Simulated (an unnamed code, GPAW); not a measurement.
**HfS2 (model structure) sheet: optical absorption**

A sheet has no bulk dielectric constant, so the results for HfS2 (model structure) are given per area. The structure is a model built here, which may or may not match a known phase. The cell is first relaxed with the unnamed code.

Main program and level: GPAW 26.7.0; DFT, RPBE, plane-wave PAW (GPAW data sets), scalar-relativistic, RPA, optical limit.

## 1. Starting point

The cell holds 3 atoms: 1 Hf and 2 S. Cell: a = 3.549 Å, b = 3.549 Å, c = 29.615 Å, α = 90.0°, β = 90.0°, γ = 60.0°. All Ti replaced by Hf in a single layer of TiS2. Vacuum lies along c. The height across the vacuum is the one that the program set for its solve, not the one typed.

## 2. Relaxation

The structure was built or cut out here, so it is relaxed before any spectrum is computed.

This step: DFT, RPBE, plane-wave PAW, default files, scalar-relativistic, relaxation (unnamed code).

Contents of input.yaml:

```yaml
crystal:
  lattice:
    - [3.5494547569, 1.8e-09, 0.0]
    - [1.77486281, 3.0738397936, 0.0]
    - [0.0, 0.0, 18.80506101]
  atoms:
    - { symbol: Hf, position: [0.0, 0.0, 0.50008804] }
    - { symbol: S, position: [0.33278501, 0.33278501, 0.57730387] }
    - { symbol: S, position: [0.66604039, 0.66604039, 0.42269613] }
  periodic: [true, true, false]
kpoints:
  mp_grid: { grid: [7, 7, 1] }
scf:
  occupations: { method: fermi_dirac, width: 0.05 }
hamiltonian:
  xc: rpbe
output:
  forces: true
  stress: true
relax:
  f_tol: 0.02
  max_steps: 50
  cell: {}
```

Started as:

```sh
dft run input.yaml --threads 1 --pin off --max-ram 4096MiB --backend cpu --events-out ev --progress --plain --runs-dir out
```

Numbers of over 12 decimals in the logs are rounded to 6 here.

Output:

```text
Warning: crystal.periodic: the lattice vector that does not repeat stood 0.000° off the slab's normal, 18.805 Å along it as the deck builds it. The run solves the slab on a vector along the normal, 29.615 Å long, with every atom where it was (on the deck's vector they left 15.90 Å outside them, and the widest stretch free of ions among them is 1.46 Å). A fractional position that the run reports is one of the run's ce [...]
crystal.periodic: the lattice vector that does not repeat stood 0.000° off the slab's normal, 18.805 Å along it as the deck builds it. The run solves the slab on a vector along the normal, 29.615 Å long, with every atom where it was (on the deck's vector they left 15.90 Å outside them, and the widest stretch free of ions among them is 1.46 Å). A fractional position that the run reports is one of the run's cell, which [...]
Engine: dft, aarch64-unknown-linux-gnu
Pseudopotentials: kind: paw
Pseudopotential: Hf, paw, valence charge 26, recommended cutoff 420 eV (normal), Hf.paw
Pseudopotential: S, paw, valence charge 6, recommended cutoff 420 eV (normal), S.paw
Functional definition: RPBE
  parameter kappa = 0.804
  parameter beta = 0.066725
  exchange = rpbe_x(kappa = kappa, mu = beta*pi^2/3)
  correlation = pbe_c(beta = beta)
Crystal: 3 atoms, lattice volume = 323.111 Å³
Basis set: ecut = 420 eV, 6273 PW (Γ), exchange–correlation on 48×48×400 points (8 copies of the dense FFT grid, shifted against one another)
Bands: 23, of which v1, the nominal top of the filled ones, is band 19 counted from 1 (18 counted from 0)
Symmetry: 2 space group operations
Space group: Cm (ITA 8), of the structure as read, at distance tolerance 6.9e-5 Å
k-points: 16 of 49 (time reversal used)
Non-local potential: Hf, projectors of the file, l = 0: 3, l = 1: 2, l = 2: 2, l = 3: 3
Non-local potential: S, projectors of the file, l = 0: 2, l = 1: 2, l = 2: 2
PAW form: soft (Blöchl's): semilocal exchange-correlation on the pseudo side does not see the compensation charge
PAW frozen core: Hf, regenerated for the run's functional, and the local potential with it (the file was generated under x = pbe(κ = 0.804, μ = 0.219515), c = pbe(β = 0.066725))
PAW frozen core: S, regenerated for the run's functional, and the local potential with it (the file was generated under x = pbe(κ = 0.804, μ = 0.219515), c = pbe(β = 0.066725))
PAW one-centre angular grid: Hf, 590 points (default); XC on 64 Gauss nodes
PAW one-centre angular grid: S, 110 points (default); XC on 64 Gauss nodes
Initial density: superposition of atomic densities (neutral atoms: chi_scale 0, normalization atom), corrected by the library's trained network
Initial wavefunctions: pseudopotential atomic-orbital guess
Functional: x = rpbe, c = pbe(β = 0.066725)
SCF iter   1: F=—  HF=-17549.511845 eV  |F-HF|=—  |Δ(HF+E_count)|=         —  Δρ=1.27e-3  dr2=9.58e-3  ethr=1.77e-3  ⟨swp⟩=13.6  Hψ=2801  notcnv=0
preconditioner: auto → Resta (q_TF=auto, 1.910 Å⁻¹)  ε∞=1.9  [insulator: Δε(μ)=1.157 eV  Ē_g=11.840 eV  σ=0.050 eV  W_gap=1.00  n_scr=18 (ndim 8)  ℏωp=11.3 eV  f_vac=0.782  D(μ)=0.00/eV (n_scr^D=0)  ε∞_Penn≈1.9  vacuum switching on, ρ_ref=1.0e-2 e/Å³]
SCF iter   2: F=—  HF=-17549.510815 eV  |F-HF|=—  |Δ(HF+E_count)|=   1.03e-3  Δρ=7.36e-4  dr2=2.03e-3  ethr=2.52e-5  ⟨swp⟩=3.4  Hψ=1125  notcnv=0
SCF iter   3: F=—  HF=-17549.511007 eV  |F-HF|=—  |Δ(HF+E_count)|=   1.93e-4  Δρ=3.93e-4  dr2=3.20e-4  ethr=5.34e-6  ⟨swp⟩=3.2  Hψ=650  notcnv=0
SCF iter   4: F=—  HF=-17549.511501 eV  |F-HF|=—  |Δ(HF+E_count)|=   4.94e-4  Δρ=1.31e-4  dr2=5.01e-5  ethr=8.42e-7  ⟨swp⟩=3.3  Hψ=827  notcnv=0
SCF iter   5: F=—  HF=-17549.511460 eV  |F-HF|=—  |Δ(HF+E_count)|=   4.04e-5  Δρ=3.51e-5  dr2=1.40e-5  ethr=1.32e-7  ⟨swp⟩=2.7  Hψ=807  notcnv=0
SCF iter   6: F=—  HF=-17549.511461 eV  |F-HF|=—  |Δ(HF+E_count)|=   6.16e-7  Δρ=2.17e-5  dr2=4.20e-6  ethr=3.68e-8  ⟨swp⟩=3.1  Hψ=599  notcnv=0
SCF iter   7: F=—  HF=-17549.511461 eV  |F-HF|=—  |Δ(HF+E_count)|=   3.93e-7  Δρ=1.02e-5  dr2=6.00e-7  ethr=1.10e-8  ⟨swp⟩=2.4  Hψ=529  notcnv=0
SCF iter   8: F=-17549.511462 eV  HF=-17549.511462 eV  |F-HF|=1.80e-8  |Δ(HF+E_count)|=   4.15e-7  Δρ=2.98e-6  dr2=4.13e-8  ethr=2.63e-10  ⟨swp⟩=5.4  Hψ=2246  notcnv=0
SCF 1 converged in 8 iterations: F = -17549.511462 eV  dr2 = 4.13e-8
  greatest PAW one-centre occupation: 0.999 electrons in one spin orbital (limit 2), on the Hf atom at site 0 (counted from 0), in its partial waves of l = 0
relax step   1: F+E_penalty+E_count = -17549.51146169 eV  Δ(F+E_penalty+E_count) = +0.000e0 eV  max|allowed force component| = 7.200e-1 eV/Å  Δτ_max = 0.0000 Å  P = +5.709 N/m  Ω = 323.111 Å³  fix = [c, alpha, beta]  reactions: c +0.000 N/m; alpha -0.000, beta -0.000 N/m/rad  (8 SCF iters, dr2 threshold 1.00e-7 eV, accepted)
Crystal: 3 atoms, lattice volume = 347.277 Å³
Basis set: ecut = 420 eV, 6771 PW (Γ), exchange–correlation on 48×48×400 points (8 copies of the dense FFT grid, shifted against one another)
Initial density: handed on by an earlier stage of this run
Initial wavefunctions: those handed on with the density
iter 1 solved again at ethr=3.39e-4 eV; its pass at ethr=3.10e-3 eV (dr2=1.29e-1 eV) is discarded
SCF iter   1: F=—  HF=-17549.673455 eV  |F-HF|=—  |Δ(HF+E_count)|=         —  Δρ=2.81e-3  dr2=1.34e-1  ethr=3.39e-4  ⟨swp⟩=2.1  Hψ=2985  notcnv=0
preconditioner: auto → none  [insulator: Δε(μ)=1.456 eV  Ē_g=11.676 eV  σ=0.050 eV  W_gap=1.00  n_scr=16 (ndim 8)  ℏωp=10.9 eV  f_vac=0.782  D(μ)=0.00/eV (n_scr^D=0)  ε∞_Penn≈1.9]
SCF iter   2: F=—  HF=-17549.679718 eV  |F-HF|=—  |Δ(HF+E_count)|=   6.26e-3  Δρ=3.40e-3  dr2=1.73e-1  ethr=3.39e-4  ⟨swp⟩=4.9  Hψ=924  notcnv=0
SCF iter   3: F=—  HF=-17549.644001 eV  |F-HF|=—  |Δ(HF+E_count)|=   3.57e-2  Δρ=5.55e-4  dr2=1.62e-3  ethr=3.39e-4  ⟨swp⟩=3.5  Hψ=690  notcnv=0
SCF iter   4: F=—  HF=-17549.644896 eV  |F-HF|=—  |Δ(HF+E_count)|=   8.95e-4  Δρ=4.39e-4  dr2=5.53e-3  ethr=4.26e-6  ⟨swp⟩=3.4  Hψ=930  notcnv=0
SCF iter   5: F=—  HF=-17549.644343 eV  |F-HF|=—  |Δ(HF+E_count)|=   5.52e-4  Δρ=2.06e-4  dr2=6.00e-4  ethr=4.26e-6  ⟨swp⟩=3.6  Hψ=686  notcnv=0
SCF iter   6: F=—  HF=-17549.644328 eV  |F-HF|=—  |Δ(HF+E_count)|=   1.54e-5  Δρ=6.46e-5  dr2=1.50e-5  ethr=1.58e-6  ⟨swp⟩=3.4  Hψ=655  notcnv=0
SCF iter   7: F=—  HF=-17549.644314 eV  |F-HF|=—  |Δ(HF+E_count)|=   1.41e-5  Δρ=2.54e-5  dr2=1.50e-6  ethr=3.96e-8  ⟨swp⟩=3.1  Hψ=893  notcnv=0
SCF iter   8: F=-17549.644315 eV  HF=-17549.644315 eV  |F-HF|=2.01e-8  |Δ(HF+E_count)|=   1.31e-6  Δρ=8.70e-6  dr2=1.31e-7  ethr=7.89e-10  ⟨swp⟩=7.1  Hψ=2015  notcnv=0
SCF 2 converged in 8 iterations: F = -17549.644315 eV  dr2 = 1.31e-7
relax step   2: F+E_penalty+E_count = -17549.64431520 eV  Δ(F+E_penalty+E_count) = -1.329e-1 eV  max|allowed force component| = 3.089e-1 eV/Å  Δτ_max = 0.0254 Å  P = -0.422 N/m  Ω = 347.277 Å³  energy of the carried Pulay correction = -8.345e-4 eV  fix = [c, alpha, beta]  reactions: c -0.000 N/m; alpha +0.000, beta +0.000 N/m/rad  (8 SCF iters, dr2 threshold 3.00e-7 eV, accepted)
Crystal: 3 atoms, lattice volume = 353.454 Å³
Basis set: ecut = 420 eV, 6927 PW (Γ), exchange–correlation on 48×48×400 points (8 copies of the dense FFT grid, shifted against one another)
iter 1 solved again at ethr=2.88e-5 eV; its pass at ethr=3.10e-3 eV (dr2=1.10e-2 eV) is discarded
SCF iter   1: F=—  HF=-17549.650682 eV  |F-HF|=—  |Δ(HF+E_count)|=         —  Δρ=1.23e-3  dr2=1.19e-2  ethr=2.88e-5  ⟨swp⟩=3.0  Hψ=2792  notcnv=0
preconditioner: auto → none  [insulator: Δε(μ)=1.551 eV  Ē_g=11.692 eV  σ=0.050 eV  W_gap=1.00  n_scr=16 (ndim 8)  ℏωp=10.8 eV  f_vac=0.785  D(μ)=0.00/eV (n_scr^D=0)  ε∞_Penn≈1.9]
SCF iter   2: F=—  HF=-17549.650035 eV  |F-HF|=—  |Δ(HF+E_count)|=   6.47e-4  Δρ=8.94e-4  dr2=9.46e-3  ethr=2.88e-5  ⟨swp⟩=3.3  Hψ=830  notcnv=0
SCF iter   3: F=—  HF=-17549.648018 eV  |F-HF|=—  |Δ(HF+E_count)|=   2.02e-3  Δρ=3.88e-4  dr2=5.55e-4  ethr=2.49e-5  ⟨swp⟩=2.2  Hψ=523  notcnv=0
SCF iter   4: F=—  HF=-17549.648011 eV  |F-HF|=—  |Δ(HF+E_count)|=   7.38e-6  Δρ=1.33e-4  dr2=2.73e-4  ethr=1.46e-6  ⟨swp⟩=3.6  Hψ=795  notcnv=0
SCF iter   5: F=—  HF=-17549.648107 eV  |F-HF|=—  |Δ(HF+E_count)|=   9.67e-5  Δρ=8.56e-5  dr2=3.87e-5  ethr=7.19e-7  ⟨swp⟩=2.8  Hψ=494  notcnv=0
SCF iter   6: F=—  HF=-17549.648108 eV  |F-HF|=—  |Δ(HF+E_count)|=   4.31e-7  Δρ=3.52e-5  dr2=4.68e-6  ethr=1.02e-7  ⟨swp⟩=3.0  Hψ=830  notcnv=0
SCF iter   7: F=—  HF=-17549.648105 eV  |F-HF|=—  |Δ(HF+E_count)|=   2.55e-6  Δρ=1.69e-5  dr2=1.22e-6  ethr=1.23e-8  ⟨swp⟩=3.1  Hψ=879  notcnv=0
SCF iter   8: F=-17549.648104 eV  HF=-17549.648104 eV  |F-HF|=3.85e-9  |Δ(HF+E_count)|=   8.57e-7  Δρ=3.01e-6  dr2=1.55e-8  ethr=7.89e-10  ⟨swp⟩=5.6  Hψ=2263  notcnv=0
SCF 3 converged in 8 iterations: F = -17549.648104 eV  dr2 = 1.55e-8
relax step   3: F+E_penalty+E_count = -17549.64810446 eV  Δ(F+E_penalty+E_count) = -3.789e-3 eV  max|allowed force component| = 1.599e-1 eV/Å  Δτ_max = 0.0565 Å  P = -0.192 N/m  Ω = 353.454 Å³  energy of the carried Pulay correction = -1.038e-3 eV  fix = [c, alpha, beta]  reactions: c -0.000 N/m; alpha +0.000, beta +0.000 N/m/rad  (8 SCF iters, dr2 threshold 3.00e-7 eV, accepted)
[...]
relax step   4: F+E_penalty+E_count = -17549.65310933 eV  Δ(F+E_penalty+E_count) = -5.005e-3 eV  max|allowed force component| = 1.174e-2 eV/Å  Δτ_max = 0.0235 Å  P = +0.013 N/m  Ω = 349.196 Å³  energy of the carried Pulay correction = -8.982e-4 eV  fix = [c, alpha, beta]  reactions: c +0.000 N/m; alpha -0.000, beta -0.000 N/m/rad  (7 SCF iters, dr2 threshold 3.00e-7 eV, accepted)
Basis set: ecut = 420 eV, 6807 PW (Γ), exchange–correlation on 50×50×400 points (8 copies of the dense FFT grid, shifted against one another)
Initial wavefunctions: pseudopotential atomic-orbital guess (no wavefunctions were taken with the density)
iter 1 solved again at ethr=1.03e-7 eV; its pass at ethr=3.10e-3 eV (dr2=3.92e-5 eV) is discarded
SCF iter   1: F=—  HF=-17549.654082 eV  |F-HF|=—  |Δ(HF+E_count)|=         —  Δρ=3.58e-5  dr2=6.03e-7  ethr=1.03e-7  ⟨swp⟩=6.2  Hψ=4583  notcnv=0
preconditioner: auto → none  [insulator: Δε(μ)=1.483 eV  Ē_g=11.694 eV  σ=0.050 eV  W_gap=1.00  n_scr=16 (ndim 8)  ℏωp=10.9 eV  f_vac=0.783  D(μ)=0.00/eV (n_scr^D=0)  ε∞_Penn≈1.9]
SCF iter   2: F=—  HF=-17549.654045 eV  |F-HF|=—  |Δ(HF+E_count)|=   3.69e-5  Δρ=2.27e-5  dr2=9.14e-7  ethr=1.59e-9  ⟨swp⟩=3.6  Hψ=1026  notcnv=0
SCF iter   3: F=—  HF=-17549.654047 eV  |F-HF|=—  |Δ(HF+E_count)|=   1.50e-6  Δρ=1.21e-5  dr2=4.83e-7  ethr=1.59e-9  ⟨swp⟩=2.7  Hψ=757  notcnv=0
SCF iter   4: F=—  HF=-17549.654048 eV  |F-HF|=—  |Δ(HF+E_count)|=   9.34e-7  Δρ=7.73e-6  dr2=6.32e-7  ethr=1.27e-9  ⟨swp⟩=2.9  Hψ=592  notcnv=0
SCF iter   5: F=—  HF=-17549.654048 eV  |F-HF|=—  |Δ(HF+E_count)|=   3.05e-7  Δρ=4.83e-6  dr2=8.43e-8  ethr=1.27e-9  ⟨swp⟩=2.2  Hψ=448  notcnv=0
SCF iter   6: F=—  HF=-17549.654048 eV  |F-HF|=—  |Δ(HF+E_count)|=   2.11e-7  Δρ=2.69e-6  dr2=1.61e-8  ethr=2.22e-10  ⟨swp⟩=2.9  Hψ=647  notcnv=0
SCF iter   7: F=—  HF=-17549.654048 eV  |F-HF|=—  |Δ(HF+E_count)|=   1.38e-7  Δρ=7.79e-7  dr2=6.15e-10  ethr=4.24e-11  ⟨swp⟩=3.2  Hψ=716  notcnv=0
SCF iter   8: F=—  HF=-17549.654048 eV  |F-HF|=—  |Δ(HF+E_count)|=   2.67e-8  Δρ=1.49e-7  dr2=2.48e-11  ethr=1.62e-12  ⟨swp⟩=3.1  Hψ=807  notcnv=0
SCF iter   9: F=-17549.654048 eV  HF=-17549.654048 eV  |F-HF|=7.28e-12  |Δ(HF+E_count)|=   2.06e-9  Δρ=2.29e-8  dr2=1.09e-12  ethr=1.00e-12  ⟨swp⟩=9.2  Hψ=2512  notcnv=0
SCF 5 converged in 9 iterations: F = -17549.654048 eV  dr2 = 1.09e-12
relax step   5: F+E_penalty+E_count = -17549.65404850 eV  Δ(F+E_penalty+E_count) = -9.392e-4 eV  max|allowed force component| = 1.132e-2 eV/Å  Δτ_max = 0.0000 Å  P = +0.015 N/m  Ω = 349.196 Å³  fix = [c, alpha, beta]  reactions: c +0.000 N/m; alpha -0.000, beta -0.000 N/m/rad  stress off target by 1.48e-2 N/m on what of the cell is left free  SCF on the basis re-selected at this cell (its energy is not comparable with the rows above)  (9 SCF iters)
basis re-selected at this cell: Δ(F+E_penalty+E_count) = -9.392e-4 eV, ΔP = +0.002 N/m vs the last step (what re-selecting the basis moved, of the pressure what is left beyond the Pulay correction that the steps carried, after the strain that the cell walked since its last selection, with what the two solves' SCF thresholds leave and, on support functions, any second-order correction that the steps lacked; it is no measure of the basis error at this ecutwfc). The dense FFT grid was sized anew with the basis: this SCF ran on 25×25×200 points, the steps before it on 24×24×200, so part of this shift can come from that change (see relax.cell in the input reference). [rest of the remark cut]
SCF converged after 9 iterations
Free energy (F): -17549.654048 eV
Harris-Foulkes:  -17549.654048 eV  (|F-HF|=7.28e-12)
Internal energy: -17549.654048 eV  (E = F + TS)
E sigma→0 (E₀):  -17549.654048 eV
Entropy (-TS):   -0.000000 eV (-0.000 meV/atom)
Fermi energy:    -5.702646 eV
--- Per-component energies (eV) ---
  E_band       = -792.062743
  E_kinetic    = 631.425600
  E_local      = -76324.530371  (includes V_loc(G=0)·N_el)
  E_nonlocal   = -1189.719612
  E_hartree    = 37555.910162
  E_xc         = -494.070783
  E_vxc        = -439.203186  (∫ρ·V_xc dr)
  E_paw        = -8145.356668  (= ΣΔE_a)
  E_vpaw       = 1418.144580  (= ΣTr[D̂ρ^β])
  E_aug_tail   = 0.000002  (compensation charges beyond the density's cutoff)
  E_ewald      = 30416.946735
  E_core_change = -0.259113  (= ΣΔE_core)
  E_smearing   = -0.000000  (= −TS)
  E_closure    = 0.000000  (closes the sum)
  Σ components = -17549.654048   (vs F -17549.654048, Δ=0.00e0)
--- Forces (eV/Å), atoms counted from 1 ---
  atom   1  Hf    -0.00236178    -0.00136350    -0.00007468
  atom   2  S      0.00121325     0.00070043     0.01131617
  atom   3  S      0.00114858     0.00066310    -0.01124119
  max |Σ_I F_I| component: 2.96e-7 eV/Å
--- 2D stress c σ (N/m, compression-positive) ---
        0.014813       0.000021      -0.000000
        0.000021       0.014788       0.000000
       -0.000000       0.000000       0.000000
  P = ½ c Tr σ = 0.0148 N/m
--- Relaxed structure (4 steps of the walk, 4 accepted, 1 SCFs on fresh bases) ---
  F+E_penalty+E_count = -17549.65404850 eV   max|allowed force component| = 1.132e-2 eV/Å   (the final SCF, on the basis selected at the relaxed cell)
  cell:  # Å, volume = 349.1957 Å³
    - [3.689901, -8.028038108836036e-5, 0]
    - [1.845022, 3.195507, 0]
    - [0, 0, 29.614816]
  atoms:
    - { symbol: Hf, position: [-0.000299733, -0.000299733, 0.317513] }
    - { symbol: S, position: [0.332895, 0.332895, 0.366322] }
    - { symbol: S, position: [0.666230, 0.666230, 0.268703] }
```

It took 57 s on 1 thread of Arm Neoverse V1, shared host; peak memory 0.48 GiB.

With the open boundary the program solves in a cell lengthened to 29.6 Å along the normal; volumes below are of that cell.

The steps of the relaxation:

```csv
step,energy less that of the first step (eV),largest force component (eV/Å),volume (Å³)
1,0.0000,0.7200,323.11
2,-0.1329,0.3089,347.28
3,-0.1366,0.1599,353.45
4,-0.1416,0.0117,349.20
5*,-0.1426,0.0113,349.20
```

Relaxation steps marked * repeat the geometry before them on a plane-wave basis chosen anew for their cell, so energy and pressure can jump there.

The run keeps the 2 symmetry operations that it works with, so distortions that break them were not tested.

```csv
cell as run,before,after,change
a (Å),3.549,3.690,+4.0 %
b (Å),3.549,3.690,+4.0 %
```

The relaxed structure:

```xyz
3
Lattice="3.6899 -0.0001 0.0000 1.8450 3.1955 0.0000 0.0000 0.0000 29.6148" Properties=species:S:1:pos:R:3
Hf   -0.0017   -0.0010    9.4031
S     1.8425    1.0637   10.8486
S     3.6875    2.1289    7.9576
```

The relaxation ends with a largest force component of 0.011 eV/Å.

(Continued in part 2 of 2.)

[Machine, clock and banner lines and Python warnings are left out of the logs.]

[Logs are printed without paths, hosts, clocks, repeated set-up lines and the standing remarks that a program may print on its own settings, such as how far it seeks lower states.]

[Hosts, paths, dates, database ids (printed as entryN), source tags and the programs' standing remarks are cut or masked in the printed files.]
